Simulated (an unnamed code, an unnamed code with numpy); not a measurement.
## Band extrema and thermoelectric coefficients of YN

How do electrons and holes move in YN? Find the band edges, their curvature and the transport coefficients against doping.

Program: the unnamed code. Level of theory: DFT PBE, scalar-relativistic, plane waves, PAW; PAW set soft_1. Results are calculated unless marked as measured.

Report form: the programs' logs are mostly left out.

### 1. The structure

Symmetry: Fm-3m, No. 225, cubic system. The conventional cell has a = 4.877 Å, b = 4.877 Å, c = 4.877 Å, α = 90.00°, β = 90.00°, γ = 90.00°. Nearest to Y lie 6 N at 2.44 Å. Nearest to N lie 6 Y at 2.44 Å. Farther neighbours and most contacts between anions are not listed.

Coordinates:

```cif
data_structure
_symmetry_space_group_name_H-M 'Fm-3m'
_symmetry_Int_Tables_number 225
_cell_length_a 4.8770
_cell_length_b 4.8770
_cell_length_c 4.8770
_cell_angle_alpha 90.000
_cell_angle_beta 90.000
_cell_angle_gamma 90.000
_cell_volume 116.00
loop_
_atom_site_label
_atom_site_type_symbol
_atom_site_symmetry_multiplicity
_atom_site_Wyckoff_symbol
_atom_site_fract_x
_atom_site_fract_y
_atom_site_fract_z
_atom_site_occupancy
Y1 Y 4 a 0.00000 0.00000 0.00000 1
N1 N 4 b 0.50000 0.00000 0.00000 1
```

### 2. A first look on a coarse mesh

A cheap first run: it tells metal from semiconductor and sets the mesh and the occupations of what follows.

The input, input.yaml:

```yaml
crystal:
  lattice:
    - [0.0, 2.4385, 2.4385]
    - [2.4385, 0.0, 2.4385]
    - [2.4385, 2.4385, 0.0]
  atoms:
    - { symbol: "Y", position: [0.0, 0.0, 0.0] }
    - { symbol: "N", position: [0.5, 0.5, 0.5] }
kpoints:
  mp_grid: { grid: [6, 6, 6] }
hamiltonian:
  xc: pbe
  pseudopotentials: { kind: paw, paw: { folder: soft_1 } }
scf:
  occupations: { method: gaussian, width: 0.05 }
output:
  forces: true
  stress: true
  eigenvalues: true
```

On the command line:

```bash
$ dft run input.yaml --threads 4 --pin off --max-ram 10240MiB --backend cpu --events-out ev --progress --plain --runs-dir out
```

It took 0.64 s on 4 threads of Arm Neoverse V2, shared host; peak memory 0.23 GiB.

A gap read on the k-mesh alone can miss the band edges.

Numbers from this step:

- free energy: -4236.0893 eV
- pressure: 3.131 GPa
- energy per atom: -2118.0446 eV
- volume per atom: 14.50 Å³/atom
- VBM k: 0, 0, 0
- CBM k: 0, -0.5, -0.5
- gap on the ground-state mesh: 0.1608 eV
- direct gap on the ground-state mesh: 0.5455 eV

The cell starts compressed (3.1 GPa), and the mesh shows a gap of 0.16 eV.

### 3. The cell as tabulated

The cell keeps its given size, so that the results do not carry the functional's error in volume. Symmetry or small forces leave the ions in place.

input.yaml, the sections that differ from step 2:

```yaml
kpoints:
  mp_grid: { grid: [12, 12, 12] }
scf:
  occupations: { method: gaussian, width: 0.01 }
output:
  forces: true
  stress: true
  eigenvalues: true
  populations: true
# crystal, hamiltonian: as in step 2
```

Run time: 0.48 s. Hardware: 4 threads; peak memory 0.26 GiB; 1.5 s of CPU time.

Numbers from this step:

| Quantity | Value |
| --- | --- |
| free energy | -4236.0986 eV |
| pressure | 2.951 GPa |
| energy per atom | -2118.0493 eV |
| gap on the ground-state mesh | 0.1774 eV |
| direct gap on the ground-state mesh | 0.5606 eV |

For the gap on the ground-state mesh, step 2 gave 0.161 eV; this run, with k-mesh 12×12×12 and smearing width 0.01 eV, gives 0.177 eV.

### 4. Band mesh and path

Transport needs the bands over the whole zone. They are solved at fixed density on 18×18×18 points, with empty bands.

input.yaml, the sections that differ from step 3:

```yaml
kpoints:
  mp_grid: { grid: [12, 12, 12] }
  band_path:
    path:
      - [[0.0, 0.0, 0.0], [0.5, 0.0, 0.5], [0.625, 0.25, 0.625]]
      - [[0.375, 0.375, 0.75], [0.0, 0.0, 0.0], [0.5, 0.5, 0.5], [0.5, 0.25, 0.75], [0.5, 0.0, 0.5]]
    npoints: 8
scf:
  occupations: { method: gaussian, width: 0.01 }
  n_extra_bands: 8
output:
  eigenvalues: true
  boltztrap: { nscf_kmesh: [18, 18, 18] }
checkpoint:
  read: start.run
  write: ck
  compress: false
  write_wavefunctions: false
  write_every: 100000
# crystal, hamiltonian: as in step 3
```

The job ended after 1.1 s (4 threads; peak memory 0.22 GiB; 3.7 s of CPU time).

This step gave:

```
gap on the ground-state mesh        : 0.1775 eV
direct gap on the ground-state mesh : 0.5607 eV
```

The electronic bands at the labelled points (eV, zero at the Fermi level of the run; v1 is the highest filled band, c1 the lowest empty one):

| point | v3 | v2 | v1 | c1 | c2 | c3 | c4 |
| --- | --- | --- | --- | --- | --- | --- | --- |
| Γ | -0.09 | -0.09 | -0.09 | 3.07 | 3.07 | 3.07 | 4.15 |
| halfway | -2.72 | -0.59 | -0.59 | 1.25 | 5.53 | 5.84 | 5.85 |
| X | -1.57 | -0.47 | -0.47 | 0.09 | 6.82 | 7.21 | 7.89 |
| halfway | -1.60 | -1.27 | -0.78 | 0.95 | 7.26 | 7.37 | 7.46 |
| U | -2.28 | -1.67 | -1.41 | 2.38 | 6.21 | 7.01 | 7.70 |
| jump to K | -2.28 | -1.67 | -1.41 | 2.38 | 6.21 | 7.01 | 7.70 |
| halfway | -2.96 | -1.91 | -1.21 | 3.68 | 4.30 | 5.69 | 6.03 |
| Γ | -0.09 | -0.09 | -0.09 | 3.07 | 3.07 | 3.07 | 4.15 |
| halfway | -2.52 | -1.47 | -1.47 | 3.60 | 4.42 | 4.42 | 6.53 |
| L | -4.17 | -2.36 | -2.36 | 5.65 | 6.33 | 6.33 | 6.68 |
| halfway | -3.29 | -1.96 | -1.95 | 4.45 | 4.77 | 6.84 | 8.06 |
| W | -2.25 | -1.62 | -1.62 | 3.94 | 3.94 | 7.29 | 7.90 |
| halfway | -1.63 | -1.44 | -1.25 | 1.60 | 6.41 | 7.16 | 7.89 |
| X | -1.57 | -0.47 | -0.47 | 0.09 | 6.82 | 7.21 | 7.89 |

The path shows an indirect gap of 0.18 eV (valence top at Γ, conduction bottom at X). The least direct gap is 0.56 eV.

### 5. Curvature at the band edges

Central differences along 13 directions give the curvature at each extremum. Two step lengths are used, which the caption names.

input.yaml, the sections that differ from step 4:

```yaml
kpoints:
  mp_grid: { grid: [12, 12, 12] }
output:
  eigenvalues: true
  eigenstates:
    kpoints:
      - [0.0, -0.5, -0.5]
      - [0.0, -0.496895205, -0.496895205]
      - [0.003104795, -0.5, -0.496895205]
      - [0.003104795, -0.496895205, -0.5]
      - [0.002195421, -0.497804579, -0.495609157]
      - [-0.002195421, -0.497804579, -0.5]
      - [0.002195421, -0.495609157, -0.497804579]
      - [-0.002195421, -0.5, -0.497804579]
      [... 151 more points cut here ...]
# crystal, hamiltonian, scf, checkpoint: as in step 4
```

The job ended after 0.92 s (4 threads; peak memory 0.26 GiB).

This step gave:

```
gap                             : 0.1775 eV
least direct gap at the extrema : 0.5607 eV
```

Principal masses from central differences at 0.008 and 0.03 1/Å; none where several bands meet, where no mass tensor could be fitted or where the gap at the point is too small for a parabola. Band extrema:

| band | point | k1 | k2 | k3 | valleys in the zone | degeneracy | E - E_VBM (eV) | direct gap there (eV) | m1 (m_e) | m2 (m_e) | m3 (m_e) | DOS mass of one valley (m_e) | conductivity mass (m_e) | non-parabolicity (1/eV) |
| --- | --- | --- | --- | --- | --- | --- | --- | --- | --- | --- | --- | --- | --- | --- |
| conduction | X | 0 | -0.5 | -0.5 | 3 | 1 | 0.1775 | 0.5607 | 0.103 | 0.103 | 1.27 | 0.238 | 0.148 | 1.4 |
| valence | Γ | 0 | 0 | 0 | 1 | 3 | 0 | 3.155 | - | - | - | - | - | - |
| valence | X | 0 | -0.5 | -0.5 | 3 | 2 | -0.3832 | 0.5607 | - | - | - | - | - | - |

Cartesian directions of the cell. Directional masses, by row:

| band | point | branch from the edge | offset from the edge (eV) | m along 100 (m_e) | m along 010 (m_e) | m along 001 (m_e) | m along 110 (m_e) | m along 101 (m_e) | m along 011 (m_e) | m along 111 (m_e) |
| --- | --- | --- | --- | --- | --- | --- | --- | --- | --- | --- |
| conduction | X | 1 | 0 | 1.29 | 0.103 | 0.103 | 0.19 | 0.19 | 0.103 | 0.148 |
| valence | Γ | 1 | 0 | 1.02 | 1.02 | 1.02 | 1.02 | 1.02 | 1.02 | 0.486 |
| valence | Γ | 2 | 0 | 1.02 | 1.02 | 1.02 | 0.386 | 0.386 | 0.386 | 0.486 |
| valence | Γ | 3 | 0 | 0.166 | 0.166 | 0.166 | 0.226 | 0.226 | 0.226 | 0.257 |
| valence | X | 1 | 0 | 4.14 | 0.295 | 0.295 | 0.55 | 0.55 | 0.579 | 0.812 |
| valence | X | 2 | 0 | 4.14 | 0.127 | 0.127 | 0.247 | 0.247 | 0.105 | 0.156 |

Band alignment, in eV, zero at the valence-band maximum:

|  | energy (eV) |
| --- | --- |
| conduction X | 0.18 |
| valence Γ | 0.00 |
| valence Γ | 0.00 |
| valence Γ | 0.00 |
| valence X | -0.38 |
| valence X | -0.38 |

The refined gap is 0.177 eV, within a few meV of the value on the ground-state mesh. The valence top is threefold here, which spin–orbit coupling would split.

### 6. Transport from the interpolated bands

Boltzmann transport with one relaxation time: doping only moves the chemical potential, and τ drops out of the Seebeck and Hall coefficients.

This step: DFT PBE, scalar-relativistic, plane waves, PAW; PAW set soft_1 (unnamed code with numpy post-processing).

This step gave:

```
hole density-of-states mass at 300 K     : 1.07 m_e, all valleys
electron density-of-states mass at 300 K : 0.497 m_e, all valleys; rough where light
gap used                                 : 0.1775 eV
```

Rigid bands, constant relaxation time; rows that the mesh does not resolve are left out; x, y and z agree. Transport, by row, the first 40 of 44 rows:

| T (K) | doping (cm^-3, + holes) | mu - E_VBM (eV) | S x (uV/K) | sigma/tau x (1/(Ω m s)) | kappa_e/tau x (W/(m K s)) | S² sigma/tau x (W/(m K² s)) | R_H, B along z (cm³/C) | Lorenz number (1e-8 V²/K²) | conductivity mass (m_e) | minority/majority carriers | mean S with tau ~ 1/DOS (uV/K) |
| --- | --- | --- | --- | --- | --- | --- | --- | --- | --- | --- | --- |
| 300 | -1.00e21 | 0.6863 | -19.8 | 8.98e19 | 6.53e14 | 3.53e10 | -0.00528 | 2.42 | 0.314 | 8.20e-14 | -4.2 |
| 300 | -3.00e20 | 0.4346 | -40.4 | 3.47e19 | 2.45e14 | 5.66e10 | -0.0173 | 2.35 | 0.244 | 4.60e-9 | -19.2 |
| 300 | -1.00e19 | 0.1891 | -226.9 | 1.47e18 | 8.87e12 | 7.56e10 | -0.514 | 2.01 | 0.192 | 0.0018 | -168.1 |
| 300 | -3.00e18 | 0.153 | -313.1 | 4.61e17 | 4.00e12 | 4.52e10 | -1.65 | 2.89 | 0.188 | 0.024 | -253 |
| 300 | -1.00e18 | 0.1271 | -340.7 | 1.90e17 | 4.53e12 | 2.21e10 | -3.73 | 7.93 | - | 0.17 | -315 |
| 300 | 1.00e18 | 0.0808 | 160.5 | 9.57e16 | 7.53e12 | 2.46e9 | -0.0968 | 26.2 | - | 0.17 | -125.5 |
| 300 | 3.00e18 | 0.056 | 349.7 | 1.77e17 | 4.80e12 | 2.16e10 | 1.58 | 9.05 | 0.49 | 0.026 | 173.6 |
| 300 | 1.00e19 | 0.0236 | 315.3 | 5.38e17 | 4.51e12 | 5.35e10 | 0.644 | 2.79 | 0.525 | 0.0023 | 233.3 |
| 300 | 3.00e19 | -0.01 | 234.7 | 1.58e18 | 1.03e13 | 8.72e10 | 0.218 | 2.18 | 0.534 | 2.10e-4 | 168.2 |
| 300 | 1.00e20 | -0.0573 | 152.4 | 5.14e18 | 3.32e13 | 1.19e11 | 0.0637 | 2.15 | 0.548 | 1.00e-5 | 99.3 |
| 300 | 3.00e20 | -0.1235 | 91.1 | 1.51e19 | 9.94e13 | 1.25e11 | 0.0199 | 2.2 | 0.56 | 2.60e-7 | 58.7 |
| 300 | 1.00e21 | -0.2569 | 44.5 | 4.73e19 | 3.41e14 | 9.35e10 | 0.00529 | 2.41 | 0.596 | 4.40e-10 | 18 |
| 600 | -1.00e21 | 0.6799 | -40.2 | 8.90e19 | 1.27e15 | 1.44e11 | -0.0053 | 2.37 | 0.317 | 1.80e-7 | -12.2 |
| 600 | -3.00e20 | 0.4239 | -78.7 | 3.37e19 | 4.42e14 | 2.09e11 | -0.0174 | 2.19 | 0.251 | 8.70e-5 | -41.2 |
| 600 | -1.00e20 | 0.2889 | -138.1 | 1.26e19 | 1.58e14 | 2.41e11 | -0.0516 | 2.09 | 0.224 | 0.0035 | -92.9 |
| 600 | -3.00e19 | 0.1981 | -203.5 | 4.34e18 | 8.62e13 | 1.80e11 | -0.153 | 3.31 | - | 0.064 | -163.6 |
| 600 | -1.00e19 | 0.1507 | -196.1 | 2.28e18 | 1.06e14 | 8.77e10 | -0.256 | 7.76 | - | 0.34 | -201.1 |
| 600 | -3.00e18 | 0.1298 | -150.4 | 1.80e18 | 1.26e14 | 4.07e10 | -0.27 | 11.6 | - | 0.72 | -205.6 |
| 600 | -1.00e18 | 0.1237 | -129.4 | 1.70e18 | 1.31e14 | 2.85e10 | -0.262 | 12.9 | - | 0.89 | -203.8 |
| 600 | -1.00e17 | 0.121 | -118.8 | 1.67e18 | 1.34e14 | 2.35e10 | -0.256 | 13.4 | - | 0.99 | -202.4 |
| 600 | 1.00e17 | 0.1203 | -116.3 | 1.66e18 | 1.34e14 | 2.25e10 | -0.255 | 13.5 | - | 0.99 | -202 |
| 600 | 1.00e18 | 0.1176 | -105 | 1.63e18 | 1.37e14 | 1.79e10 | -0.247 | 14 | - | 0.89 | -200.1 |
| 600 | 3.00e18 | 0.1116 | -77.8 | 1.57e18 | 1.41e14 | 9.50e9 | -0.226 | 15 | - | 0.72 | -194.4 |
| 600 | 1.00e19 | 0.0919 | 25 | 1.50e18 | 1.47e14 | 9.37e8 | -0.119 | 16.4 | - | 0.35 | -158.1 |
| 600 | 3.00e19 | 0.0504 | 199.8 | 1.97e18 | 1.21e14 | 7.87e10 | 0.0693 | 10.2 | - | 0.076 | -7.9 |
| 600 | 1.00e20 | -0.0183 | 224.5 | 5.13e18 | 9.72e13 | 2.58e11 | 0.0551 | 3.16 | 0.553 | 0.0066 | 130 |
| 600 | 3.00e20 | -0.102 | 158.6 | 1.48e19 | 2.03e14 | 3.72e11 | 0.0191 | 2.29 | 0.573 | 4.40e-4 | 100.3 |
| 600 | 1.00e21 | -0.2416 | 97.8 | 4.65e19 | 7.18e14 | 4.44e11 | 0.00533 | 2.58 | 0.606 | 8.90e-6 | 38.4 |
| 900 | -1.00e21 | 0.6693 | -60.8 | 8.77e19 | 1.82e15 | 3.24e11 | -0.00534 | 2.3 | 0.321 | 3.60e-5 | -22.2 |
| 900 | -3.00e20 | 0.4058 | -111.6 | 3.26e19 | 6.33e14 | 4.05e11 | -0.0175 | 2.16 | 0.261 | 0.0035 | -64.8 |
| 900 | -1.00e20 | 0.2627 | -162.5 | 1.29e19 | 3.68e14 | 3.41e11 | -0.0463 | 3.16 | - | 0.063 | -121.9 |
| 900 | -3.00e19 | 0.1811 | -149 | 6.88e18 | 4.52e14 | 1.53e11 | -0.0754 | 7.31 | - | 0.39 | -159 |
| 900 | -1.00e19 | 0.1539 | -112.2 | 5.77e18 | 5.15e14 | 7.26e10 | -0.0761 | 9.92 | - | 0.73 | -163.8 |
| 900 | -3.00e18 | 0.1443 | -93.4 | 5.49e18 | 5.37e14 | 4.79e10 | -0.0733 | 10.9 | - | 0.91 | -163.4 |
| 900 | -1.00e18 | 0.1416 | -87.6 | 5.42e18 | 5.43e14 | 4.16e10 | -0.0722 | 11.1 | - | 0.97 | -163 |
| 900 | -1.00e17 | 0.1404 | -84.9 | 5.39e18 | 5.45e14 | 3.88e10 | -0.0716 | 11.2 | - | 1 | -162.8 |
| 900 | 1.00e17 | 0.1401 | -84.3 | 5.39e18 | 5.46e14 | 3.82e10 | -0.0715 | 11.3 | - | 1 | -162.7 |
| 900 | 1.00e18 | 0.1389 | -81.5 | 5.36e18 | 5.48e14 | 3.56e10 | -0.0709 | 11.4 | - | 0.97 | -162.5 |
| 900 | 3.00e18 | 0.1362 | -75.2 | 5.30e18 | 5.54e14 | 3.00e10 | -0.0694 | 11.6 | - | 0.91 | -161.8 |
| 900 | 1.00e19 | 0.1268 | -51.9 | 5.13e18 | 5.71e14 | 1.38e10 | -0.0632 | 12.4 | - | 0.73 | -158.5 |

Mean of the diagonal. Seebeck coefficient against p-type doping:

| p-type doping (cm^-3) | 300 K (μV/K) | 600 K (μV/K) | 900 K (μV/K) |
| --- | --- | --- | --- |
| 1.0e17 | - | -116 | -84.3 |
| 1.0e18 | 160 | -105 | -81.5 |
| 3.0e18 | 350 | -77.8 | -75.2 |
| 1.0e19 | 315 | 25 | -51.9 |
| 3.0e19 | 235 | 200 | 19.9 |
| 1.0e20 | 152 | 224 | 178 |
| 3.0e20 | 91.1 | 159 | 206 |
| 1.0e21 | 44.5 | 97.8 | 151 |

Density of states against energy, zero at the valence-band maximum; read off at these points:

| energy (eV) | density of states (states/eV/cell) |
| --- | --- |
| -1.50 | 3.75 |
| -1.40 | 2.51 |
| -1.30 | 2.25 |
| -1.20 | 1.87 |
| -1.10 | 1.70 |
| -1.00 | 1.54 |
| -0.98 | 1.67 |
| -0.90 | 1.50 |
| -0.84 | 1.55 |
| -0.80 | 1.15 |
| -0.78 | 1.46 |
| -0.70 | 1.22 |
| -0.60 | 1.04 |
| -0.50 | 0.797 |
| -0.40 | 0.422 |
| -0.30 | 0.250 |
| -0.20 | 0.16 |
| -0.10 | 0.109 |
| 0.00 | 0.006 |
| 0.10 | 0 |
| 0.20 | 0.008 |
| 0.30 | 0.0260 |
| 0.40 | 0.061 |
| 0.50 | 0.06 |
| 0.60 | 0.0960 |
| 0.70 | 0.103 |
| 0.80 | 0.143 |
| 0.90 | 0.125 |
| 1.00 | 0.17 |
| 1.10 | 0.214 |
| 1.20 | 0.227 |
| 1.30 | 0.231 |
| 1.40 | 0.253 |
| 1.50 | 0.263 |
| 1.60 | 0.262 |

The hot, lightly doped rows show conduction by both carriers. Its onset is set by the gap, which a semilocal level does not get right.

Settings: bands on 18×18×18 points, 1247 star functions (5 a point), sums on 108×108×108; no shift of the gap.

The thermal density-of-states mass of electrons, 0.50 mₑ, agrees with 0.50 mₑ from the curvature and the valley count.

### 7. Outcome

| Property | Result |
| --- | --- |
| gap | 0.177 eV, indirect |
| valence-band maximum | Γ |
| conduction-band minimum | X |
| electron masses (mₑ) | 0.103, 0.103, 1.27 |
| electron valleys | 3 |
| hole masses along [100], from the top branch down (mₑ) | 1.02, 1.02, 0.166 |
| hole masses along [111], from the top branch down (mₑ) | 0.486, 0.486, 0.257 |
| Seebeck coefficient at 300 K, n-type 1e19 cm⁻³ (x, y, z) | -227, -227, -227 µV/K |
| Seebeck coefficient at 300 K, p-type 1e19 cm⁻³ (x, y, z) | 315, 315, 315 µV/K |

**Reading.** YN has an indirect gap of 0.18 eV at this level, from Γ to X. The conduction valley is strongly anisotropic: its heaviest mass is 12 times its lightest. It turns non-parabolic quickly (1.4 per eV), so the mass rises with filling. The valence top is 3-fold degenerate, so holes have several branches whose masses depend on direction. Spin–orbit coupling, left out here, would split a branch off, which lowers the hole density of states and the p-type Seebeck coefficient. At low doping and high temperature, carriers excited across this gap cut the Seebeck coefficient and raise the Lorenz number. Semilocal functionals usually give gaps that are too small, and light masses that are too light along with them. Spin–orbit coupling is left out, which can shift and split bands of the heavier elements. The cell is held at the given size, where this functional leaves a pressure of 3.0 GPa; gaps, masses and elastic constants belong to that cell. Heavy hole masses rest on level differences of a few meV, which the changing plane-wave count disturbs at this cutoff; they can be off by a quarter.

[Launcher and loader lines and one remark on files are left out of these logs.]

[Logs are printed without paths, hosts, clocks, repeated set-up lines and the standing remarks that a program may print on its own settings, such as how far it seeks lower states.]

[Hosts, paths, dates, database ids (printed as entryN), source tags and the programs' standing remarks are cut or masked in the printed files.]
